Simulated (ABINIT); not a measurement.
## RbHO (P2_1/m): a self-consistent loop beyond G0W0, cycle by cycle

Aim: iterate the self-energy on RbHO (P2_1/m) and follow the gap from cycle to cycle.

Program: ABINIT 10.8.3. Level of theory: LDA and many-body steps on it, plane waves. Results are calculated unless marked as measured.

## (1) Starting point

The structure is monoclinic, space group P2_1/m (No. 11). Conventional cell: a = 4.172 Å, b = 4.156 Å, c = 5.952 Å, α = 90.00°, β = 104.16°, γ = 90.00°. Nearest to Rb lie 4 H at 2.78 to 3.17 Å and 6 O at 2.78 to 3.31 Å. Nearest to H lie 3 O at 0.97 to 2.76 Å and 2 H at 2.26 Å and 4 Rb at 2.78 to 3.17 Å. O has 3 H at 0.97 to 2.76 Å and 6 Rb at 2.78 to 3.31 Å nearest. Farther neighbours and most contacts between anions are not listed.

Coordinates:

```cif
data_structure
_symmetry_space_group_name_H-M 'P2_1/m'
_symmetry_Int_Tables_number 11
_cell_length_a 4.1724
_cell_length_b 4.1562
_cell_length_c 5.9525
_cell_angle_alpha 90.000
_cell_angle_beta 104.155
_cell_angle_gamma 90.000
_cell_volume 100.09
loop_
_atom_site_label
_atom_site_type_symbol
_atom_site_symmetry_multiplicity
_atom_site_Wyckoff_symbol
_atom_site_fract_x
_atom_site_fract_y
_atom_site_fract_z
_atom_site_occupancy
Rb1 Rb 2 e 0.17334 0.25000 0.28828 1
H1 H 2 e 0.47785 0.25000 0.92235 1
O1 O 2 e 0.32904 0.25000 0.76989 1
```

The cell and positions are those that the Materials Project relaxed with its own functionals (PBE, PBE+U or r2SCAN), kept fixed.

## (2) Empty states on the mesh, 2×2×2 mesh, 90 bands

This step: ABINIT 10.8.3; DFT, LDA, plane waves, norm-conserving pseudopotentials.

The sums over transitions need many empty states on a uniform mesh; this step solves for them.

run.abi

```
acell 3*1.0 Angstrom
rprim 
  4.172359117500 0.000000000000 0.000000000000
  0.000000000000 4.156202050000 0.000000000000
  -1.455681873500 0.000000000000 5.771725941300
ntypat 3
znucl 37 1 8
natom 6
typat 1 1 2 2 3 3
xred 
  0.173336760000 0.250000000000 0.288281310000
  0.826663240000 0.750000000000 0.711718690000
  0.477848900000 0.250000000000 0.922349690000
  0.522151100000 0.750000000000 0.077650310000
  0.329041530000 0.250000000000 0.769892590000
  0.670958470000 0.750000000000 0.230107410000
pp_dirpath "pseudos"
pseudos "Rb.upf, H.upf, O.upf"
ecut 36
ngkpt 2 2 2
nshiftk 1
shiftk 0 0 0
kptopt 1
chksymbreak 0
iscf -2
irdden 1
istwfk *1
nband 90
nbdbuf 8
tolwfr 1e-09
nstep 60
prtvol 0
indata_prefix "in"
outdata_prefix "out"
tmpdata_prefix "tmp"
```

The run is started by

```console
$ OMP_NUM_THREADS=1 mpirun -n 4 abinit run.abi > log
```

Numbers of over 12 decimals in the logs are rounded to 6 here.

Output:

```text
.Version 10.8.3 of ABINIT. v10.8.2 released Aug 2026.

 Symmetries : space group P2_1/m (# 11); Bravais mP (primitive monocl.)
[... echo of the input left out ...]
== DATASET  1 ==================================================================
-   mpi_nproc: 4, omp_nthreads: 1 (-1 if OMP is not activated)

--- !DatasetInfo
iteration_state: {dtset: 1, }
dimensions: {natom: 6, nkpt: 8, mband: 90, nsppol: 1, nspinor: 1, nspden: 1, mpw: 7000, }
cutoff_energies: {ecut:  36.0, pawecutdg:  -1.0, }
[...]
1.34553    1.35575    1.37306    1.38742    1.39437    1.41712    1.41982    1.42182
   1.43974    1.44485    1.45164    1.46870    1.49688    1.49801    1.50000    1.51320
   1.52238    1.53551
 prteigrs : prtvol=0 or 1, do not print more k-points.

== END DATASET(S) ==============================================================
================================================================================

 -outvars: echo values of variables after computation  --------
            nband          90
             nkpt           8
          spgroup          11
 [... the other variables as echoed above ...]

 Calculation completed.
```

Elapsed: 41 s, on 4 MPI ranks of Arm Neoverse V1, shared host; peak memory 0.38 GiB; 2.7 min of CPU time.

This step gave:

| Property | Result |
| --- | --- |
| gap | 3.002 eV |
| k of the valence top | 0, 0, 0.5 |
| k of the conduction bottom | 0, 0, 0 |
| least direct gap | 3.062 eV |
| k points computed | 8 |
| lowest point of the top converged band, above the valence top | 39.35 eV |

On this mesh the gap is 3.002 eV.

The density comes from a self-consistent run that is not shown.

## (3) Screening, 2×2×2 mesh, 82 bands, screening to 106.1 eV

The RPA dielectric matrix is built and inverted for each q.

This step: RPA screening on LDA, plane waves, norm-conserving pseudopotentials.

Changes to run.abi since step 2:

```diff
@@ -24,10 +24,11 @@
 chksymbreak 0
-iscf -2
-irdden 1
 istwfk *1
-nband 90
-nbdbuf 8
-tolwfr 1e-09
-nstep 60
-prtvol 0
+occopt 1
+irdwfk 1
+optdriver 3
+nband 82
+ecuteps 3.9
+inclvkb 2
+awtr 1
+symchi 1
 indata_prefix "in"
```

Output:

```text
.Version 10.8.3 of ABINIT. v10.8.2 released Aug 2026.

 Symmetries : space group P2_1/m (# 11); Bravais mP (primitive monocl.)
[... echo of the input left out ...]
== DATASET  1 ==================================================================
-   mpi_nproc: 4, omp_nthreads: 1 (-1 if OMP is not activated)

--- !DatasetInfo
iteration_state: {dtset: 1, }
dimensions: {natom: 6, nkpt: 8, mband: 82, nsppol: 1, nspinor: 1, nspden: 1, mpw: 7000, }
cutoff_energies: {ecut:  36.0, pawecutdg:  -1.0, }
electrons: {nelect:   3.20000000E+01, charge:   0.00000000E+00, occopt:   1.00000000E+00, tsmear:   1.00000000E-02, }

 SCREENING: Calculation of the susceptibility and dielectric matrices

 Based on a program developped by R.W. Godby, V. Olevano, G. Onida, and L. Reining.
 Incorporated in ABINIT by V. Olevano, G.-M. Rignanese, and M. Torrent.
.Using double precision arithmetic ; gwpc =  8

[... cell and pseudopotentials left out ...]
--------------------------------------------------------------------------------

 ==== K-mesh for the wavefunctions ====
 Number of points in the irreducible wedge :     8
[... list of points left out ...]
 Together with  4 symmetry operations and time-reversal symmetry
 yields     8 points in the full Brillouin Zone.

 ==== Q-mesh for the screening function ====
 Number of points in the irreducible wedge :     8
[... list of points left out ...]
 Together with  4 symmetry operations and time-reversal symmetry
 yields     8 points in the full Brillouin Zone.

 setmesh: FFT mesh size selected  =    27x   30x   40
          total number of points  =        32400

 vcoul_init : cutoff-mode = AUXILIARY_FUNCTION
 q-points for optical limit:   1
     1)      0.000010    0.000020    0.000030

- screening: taking advantage of time-reversal symmetry
- Maximum band index for partially occupied states nbvw = 16
- Remaining bands to be divided among processors   nbcw = 66
- Number of bands treated by each node ~16

 Number of electrons calculated from density =   32.0000; Expected =   32.0000
 average of density, n =  0.047377
 r_s =    1.7144
 omega_plasma =   20.9962 [eV]

 calculating chi0 at frequencies [eV] :
  1    0.000000E+00    0.000000E+00
  2    0.000000E+00    2.099618E+01

--------------------------------------------------------------------------------
  q-point number  1        q = ( 0.000000, 0.000000, 0.000000) [r.l.u.]
--------------------------------------------------------------------------------
[... chi0 elements left out ...]
 For q-point:  0.000010 0.000020 0.000030
  dielectric constant =   2.5341
  dielectric constant without local fields =   2.8671

  Average fulfillment of the sum rule on Im[epsilon] for q-point    1 :     56.62  [%]
[... wings left out ...]
  q-point number  2        q = ( 0.500000, 0.000000, 0.000000) [r.l.u.]
--------------------------------------------------------------------------------
[... chi0 elements left out ...]
  Average fulfillment of the sum rule on Im[epsilon] for q-point    2 :     63.56  [%]

 [... 6 further q-points ...]
```

Wall time 22 s (4 MPI ranks); peak memory 1 GiB.

This step gave:

```
ε∞ with local fields, on this mesh, along the program's q direction : 2.534
the same without local fields                                       : 2.867
plasma frequency                                                    : 21.00 eV
plane waves in the screening matrix                                 : 255
```

Local fields lower ε∞ by 12 %. On a Γ-centred mesh this coarse the value itself is usually too large, while a short band sum pulls it down.

## (4) G0W0

The self-energy is evaluated for the states that the input lists, and the levels follow from it, in one-shot runs by the linearised quasiparticle equation.

This step: G0W0 on LDA, plane waves, norm-conserving pseudopotentials.

Changes to run.abi since step 3:

```diff
@@ -27,8 +27,17 @@
 irdwfk 1
-optdriver 3
+optdriver 4
 nband 82
+gwcalctyp 0
+ecutsigx 36
+symsigma 1
+nkptgw 2
+kptgw 
+  0.0000000000 0.0000000000 0.5000000000
+  0.0000000000 0.0000000000 0.0000000000
+bdgw 
+  15 18
+  15 18
 ecuteps 3.9
-inclvkb 2
-awtr 1
-symchi 1
+irdscr 1
+ppmodel 1
 indata_prefix "in"
```

Output:

```text
.Version 10.8.3 of ABINIT. v10.8.2 released Aug 2026.

 Symmetries : space group P2_1/m (# 11); Bravais mP (primitive monocl.)
[... echo of the input left out ...]
== DATASET  1 ==================================================================
-   mpi_nproc: 4, omp_nthreads: 1 (-1 if OMP is not activated)

--- !DatasetInfo
iteration_state: {dtset: 1, }
dimensions: {natom: 6, nkpt: 8, mband: 82, nsppol: 1, nspinor: 1, nspden: 1, mpw: 7000, }
cutoff_energies: {ecut:  36.0, pawecutdg:  -1.0, }
electrons: {nelect:   3.20000000E+01, charge:   0.00000000E+00, occopt:   1.00000000E+00, tsmear:   1.00000000E-02, }

 SIGMA: Calculation of the GW corrections

 Based on a program developped by R.W. Godby, V. Olevano, G. Onida, and L. Reining.
 Incorporated in ABINIT by V. Olevano, G.-M. Rignanese, and M. Torrent.
.Using double precision arithmetic ; gwpc =  8

[... cell and pseudopotentials left out ...]
--------------------------------------------------------------------------------

 ==== K-mesh for the wavefunctions ====
 Number of points in the irreducible wedge :     8
[... list of points left out ...]
 Together with  4 symmetry operations and time-reversal symmetry
 yields     8 points in the full Brillouin Zone.

 ==== Q-mesh for screening function ====
 Number of points in the irreducible wedge :     8
[... list of points left out ...]
 Together with  4 symmetry operations and time-reversal symmetry
 yields     8 points in the full Brillouin Zone.

 vcoul_init : cutoff-mode = AUXILIARY_FUNCTION
 q-points for optical limit:   1
     1)      0.000010    0.000020    0.000030
 setmesh: FFT mesh size selected  =    45x   48x   64
          total number of points  =       138240

 Number of electrons calculated from density =   32.0000; Expected =   32.0000
 average of density, n =  0.047377
 r_s =    1.7144
 omega_plasma =   20.9962 [eV]

 === KS Band Gaps ===
  >>>> For spin  1
   Minimum direct gap =   3.0625 [eV], located at k-point      :   0.0000  0.0000  0.0000
   Fundamental gap    =   3.0020 [eV], Top of valence bands at :   0.0000  0.0000  0.5000
                                       Bottom of conduction at :   0.0000  0.0000  0.0000
 SIGMA fundamental parameters:
 PLASMON POLE MODEL  1
 number of plane-waves for SigmaX                 6961
 number of plane-waves for SigmaC and W            255
 number of plane-waves for wavefunctions          6961
 number of bands                                    82
 number of independent spin polarizations            1
 number of spinorial components                      1
 number of k-points in IBZ                           8
 number of q-points in IBZ                           8
 number of symmetry operations                       4
 number of k-points in BZ                            8
 number of q-points in BZ                            8
 number of frequencies for dSigma/dE                 9
 frequency step for dSigma/dE [eV]                0.25
 number of omega for Sigma on real axis              0
 max omega for Sigma on real axis  [eV]           0.00
 zcut for avoiding poles [eV]                     0.10

 EPSILON^-1 parameters (SCR file):
 dimension of the eps^-1 matrix on file            255
 dimension of the eps^-1 matrix used               255
 number of plane-waves for wavefunctions          6961
 number of bands                                    82
 number of q-points in IBZ                           8
 number of frequencies                               2
 number of real frequencies                          1
 number of imag frequencies                          1

 matrix elements of self-energy operator (all in [eV])

 Perturbative Calculation

--- !SelfEnergy_ee
iteration_state: {dtset: 1, }
kpoint     : [   0.000,    0.000,    0.500, ]
spin       : 1
KS_gap     :    4.617
QP_gap     :    7.333
Delta_QP_KS:    2.717
data: !SigmaeeData |
     Band     E0 <VxcDFT>   SigX SigC(E0)      Z dSigC/dE  Sig(E)    E-E0       E
       15  -0.578 -18.068 -23.570   4.341   0.791  -0.264 -18.987  -0.919  -1.497
       16  -0.263 -18.622 -24.108   4.412   0.791  -0.265 -19.470  -0.848  -1.111
       17   4.354 -10.428  -5.469  -2.788   0.861  -0.162  -8.560   1.868   6.222
       18   4.969  -9.196  -4.462  -2.766   0.869  -0.150  -7.485   1.711   6.680

--- !SelfEnergy_ee
iteration_state: {dtset: 1, }
kpoint     : [   0.000,    0.000,    0.000, ]
spin       : 1
KS_gap     :    3.063
QP_gap     :    5.561
Delta_QP_KS:    2.498
data: !SigmaeeData |
     Band     E0 <VxcDFT>   SigX SigC(E0)      Z dSigC/dE  Sig(E)    E-E0       E
       15  -0.412 -18.370 -23.854   4.349   0.792  -0.263 -19.269  -0.899  -1.311
       16  -0.323 -18.542 -24.059   4.433   0.790  -0.266 -19.398  -0.857  -1.180
       17   2.739  -9.012  -4.345  -2.783   0.871  -0.148  -7.370   1.642   4.381
       18   4.797  -8.030  -3.254  -2.733   0.877  -0.140  -6.238   1.792   6.589

== END DATASET(S) ==============================================================
================================================================================

 -outvars: echo values of variables after computation  --------
           etotal      0.0000000000E+00
            nband          82
             nkpt           8
          spgroup          11
 [... the other variables as echoed above ...]

 Calculation completed.
```

It took 7.9 s on 4 MPI ranks; peak memory 0.83 GiB.

Numbers from this step:

```
G0W0 gap on the points computed              : 5.492 eV
starting gap on the mesh                     : 3.002 eV
k of the valence top                         : 0, 0, 0.5
k of the conduction bottom                   : 0, 0, 0
Z at the valence top                         : 0.791
Z at the conduction bottom                   : 0.871
least direct G0W0 gap on the computed points : 5.561 eV
```

The gap on the mesh goes from 3.00 eV to 5.49 eV, a correction of +2.49 eV.

## (5) evGW0, cycle 1

This step: evGW0 on LDA, plane waves, norm-conserving pseudopotentials.

Changes to run.abi since step 4:

```diff
@@ -29,12 +29,24 @@
 nband 82
-gwcalctyp 0
+gwcalctyp 10
 ecutsigx 36
 symsigma 1
-nkptgw 2
+nkptgw 8
 kptgw 
+  0.0000000000 0.0000000000 0.0000000000
+  0.5000000000 0.0000000000 0.0000000000
+  0.0000000000 0.5000000000 0.0000000000
+  0.5000000000 0.5000000000 0.0000000000
   0.0000000000 0.0000000000 0.5000000000
-  0.0000000000 0.0000000000 0.0000000000
+  0.5000000000 0.0000000000 0.5000000000
+  0.0000000000 0.5000000000 0.5000000000
+  0.5000000000 0.5000000000 0.5000000000
 bdgw 
-  15 18
-  15 18
+  5 22
+  5 22
+  5 22
+  5 22
+  5 22
+  5 22
+  5 22
+  5 22
 ecuteps 3.9
```

Output:

```text
.Version 10.8.3 of ABINIT. v10.8.2 released Aug 2026.

 Symmetries : space group P2_1/m (# 11); Bravais mP (primitive monocl.)
[... echo of the input left out ...]
== DATASET  1 ==================================================================
-   mpi_nproc: 4, omp_nthreads: 1 (-1 if OMP is not activated)

--- !DatasetInfo
iteration_state: {dtset: 1, }
dimensions: {natom: 6, nkpt: 8, mband: 82, nsppol: 1, nspinor: 1, nspden: 1, mpw: 7000, }
cutoff_energies: {ecut:  36.0, pawecutdg:  -1.0, }
electrons: {nelect:   3.20000000E+01, charge:   0.00000000E+00, occopt:   1.00000000E+00, tsmear:   1.00000000E-02, }

 SIGMA: Calculation of the GW corrections

 Based on a program developped by R.W. Godby, V. Olevano, G. Onida, and L. Reining.
 Incorporated in ABINIT by V. Olevano, G.-M. Rignanese, and M. Torrent.
.Using double precision arithmetic ; gwpc =  8

[... cell and pseudopotentials left out ...]
--------------------------------------------------------------------------------

 ==== K-mesh for the wavefunctions ====
 Number of points in the irreducible wedge :     8
[... list of points left out ...]
 Together with  4 symmetry operations and time-reversal symmetry
 yields     8 points in the full Brillouin Zone.

 ==== Q-mesh for screening function ====
 Number of points in the irreducible wedge :     8
[... list of points left out ...]
 Together with  4 symmetry operations and time-reversal symmetry
 yields     8 points in the full Brillouin Zone.

 vcoul_init : cutoff-mode = AUXILIARY_FUNCTION
 q-points for optical limit:   1
     1)      0.000010    0.000020    0.000030
 setmesh: FFT mesh size selected  =    45x   48x   64
          total number of points  =       138240

 Number of electrons calculated from density =   32.0000; Expected =   32.0000
[...]
spin       : 1
KS_gap     :    6.542
QP_gap     :    9.508
Delta_QP_KS:    2.966
data: !SigmaeeData |
     Band     E_DFT   <VxcDFT>   E(N-1)  <Hhartree>   SigX  SigC[E(N-1)]    Z     dSigC/dE  Sig[E(N)]  DeltaE  E(N)_pert E(N)_diago
[...]
--- !SelfEnergy_ee
iteration_state: {dtset: 1, }
kpoint     : [   0.500,    0.500,    0.500, ]
spin       : 1
KS_gap     :    6.501
QP_gap     :    9.424
Delta_QP_KS:    2.923
data: !SigmaeeData |
     Band     E_DFT   <VxcDFT>   E(N-1)  <Hhartree>   SigX  SigC[E(N-1)]    Z     dSigC/dE  Sig[E(N)]  DeltaE  E(N)_pert E(N)_diago
[...]
21     8.506   -10.382     8.506    18.888    -4.994    -2.891     0.857    -0.167    -8.243     2.139    10.645    11.002
       22     8.506   -10.382     8.506    18.888    -4.994    -2.891     0.857    -0.167    -8.243     2.139    10.645    11.002

 New Fermi energy :        6.040647E-02 Ha ,    1.643744E+00 eV

 === QP Band Gaps ===
  >>>> For spin  1
   Minimum direct gap =   6.0314 [eV], located at k-point      :   0.0000  0.0000  0.0000
   Fundamental gap    =   5.9596 [eV], Top of valence bands at :   0.0000  0.0000  0.5000
                                       Bottom of conduction at :   0.0000  0.0000  0.0000

 writing QP data on file : out_QPS

 Convergence of QP corrections
 >>>>> For spin  1 <<<<<
.  kptgw no:  1; Maximum DeltaE = (   1.642  -0.000) for band index: 17
.  kptgw no:  2; Maximum DeltaE = (   2.102  -0.000) for band index: 17
.  kptgw no:  3; Maximum DeltaE = (   1.942   0.000) for band index: 18
[...]
.  kptgw no:  7; Maximum DeltaE = (   2.020  -0.000) for band index: 17
.  kptgw no:  8; Maximum DeltaE = (   2.013   0.000) for band index: 17

== END DATASET(S) ==============================================================
================================================================================

 -outvars: echo values of variables after computation  --------
           etotal      0.0000000000E+00
            nband          82
             nkpt           8
          spgroup          11
 [... the other variables as echoed above ...]

 Calculation completed.
```

Elapsed: 88 s, on 4 MPI ranks; peak memory 1.8 GiB; 5.9 min of CPU time.

This step gave:

- quasiparticle gap on the mesh: 5.96 eV
- gap of the density functional on the mesh: 3.002 eV
- k of the valence top: 0, 0, 0.5
- k of the conduction bottom: 0, 0, 0
- Z at the valence top: 0.791
- Z at the conduction bottom: 0.871
- least direct quasiparticle gap on the computed points: 6.032 eV

Against G0W0 in ABINIT (2×2×2 mesh, 82 bands, screening to 106.1 eV, Godby-Needs plasmon pole), the gap moves by +0.468 eV. This first cycle still uses the starting levels; it takes the full correction, at all points of the mesh, and its linearised value is 5.492 eV.

## (6) evGW0, cycle 2

The corrected levels of the last cycle go back in.

Changes to run.abi since step 5:

```diff
@@ -54,2 +54,3 @@
 ppmodel 1
+irdqps 1
 indata_prefix "in"
```

Output:

```text
.Version 10.8.3 of ABINIT. v10.8.2 released Aug 2026.

 Symmetries : space group P2_1/m (# 11); Bravais mP (primitive monocl.)
[... echo of the input left out ...]
== DATASET  1 ==================================================================
-   mpi_nproc: 4, omp_nthreads: 1 (-1 if OMP is not activated)

--- !DatasetInfo
iteration_state: {dtset: 1, }
dimensions: {natom: 6, nkpt: 8, mband: 82, nsppol: 1, nspinor: 1, nspden: 1, mpw: 7000, }
cutoff_energies: {ecut:  36.0, pawecutdg:  -1.0, }
[...]
.  kptgw no:  3; Maximum DeltaE = (  -0.130  -0.000) for band index: 18
[...]
.  kptgw no:  7; Maximum DeltaE = (  -0.158  -0.000) for band index: 18
.  kptgw no:  8; Maximum DeltaE = (  -0.121  -0.000) for band index: 17

== END DATASET(S) ==============================================================
================================================================================

 -outvars: echo values of variables after computation  --------
           etotal      0.0000000000E+00
            nband          82
             nkpt           8
          spgroup          11
 [... the other variables as echoed above ...]

 Calculation completed.
```

The job ended after 88 s (4 MPI ranks; peak memory 1.8 GiB; 5.9 min of CPU time).

This step gave:

```
quasiparticle gap on the mesh                         : 5.85 eV
gap of the density functional on the mesh             : 3.002 eV
k of the valence top                                  : 0, 0, 0.5
k of the conduction bottom                            : 0, 0, 0
least direct quasiparticle gap on the computed points : 5.919 eV
```

Against the cycle before, the gap moves by −0.110 eV.

[end of part 1 of 3]

[Paths, hosts, dates, memory and timing lines, banners, echoed tables and standing remarks are left out of the program output.]

[Logs are printed without paths, hosts, clocks, repeated set-up lines and the standing remarks that a program may print on its own settings, such as how far it seeks lower states.]

[Runs of the session that timed out or met a known fault of the program may be left out.]

[Hosts, paths, dates, database ids (printed as entryN), source tags and the programs' standing remarks are cut or masked in the printed files.]

[G0W0 gaps are taken among the corrected bands and points alone; a level outside them can change the order at an edge.]

[Where the unnamed code stands beside ABINIT at settings called matched, ABINIT's density can come from a denser mesh and the files from another edition; pairs whose starting gaps differed by over 0.03 eV were left out, so agreement reads better than it is.]
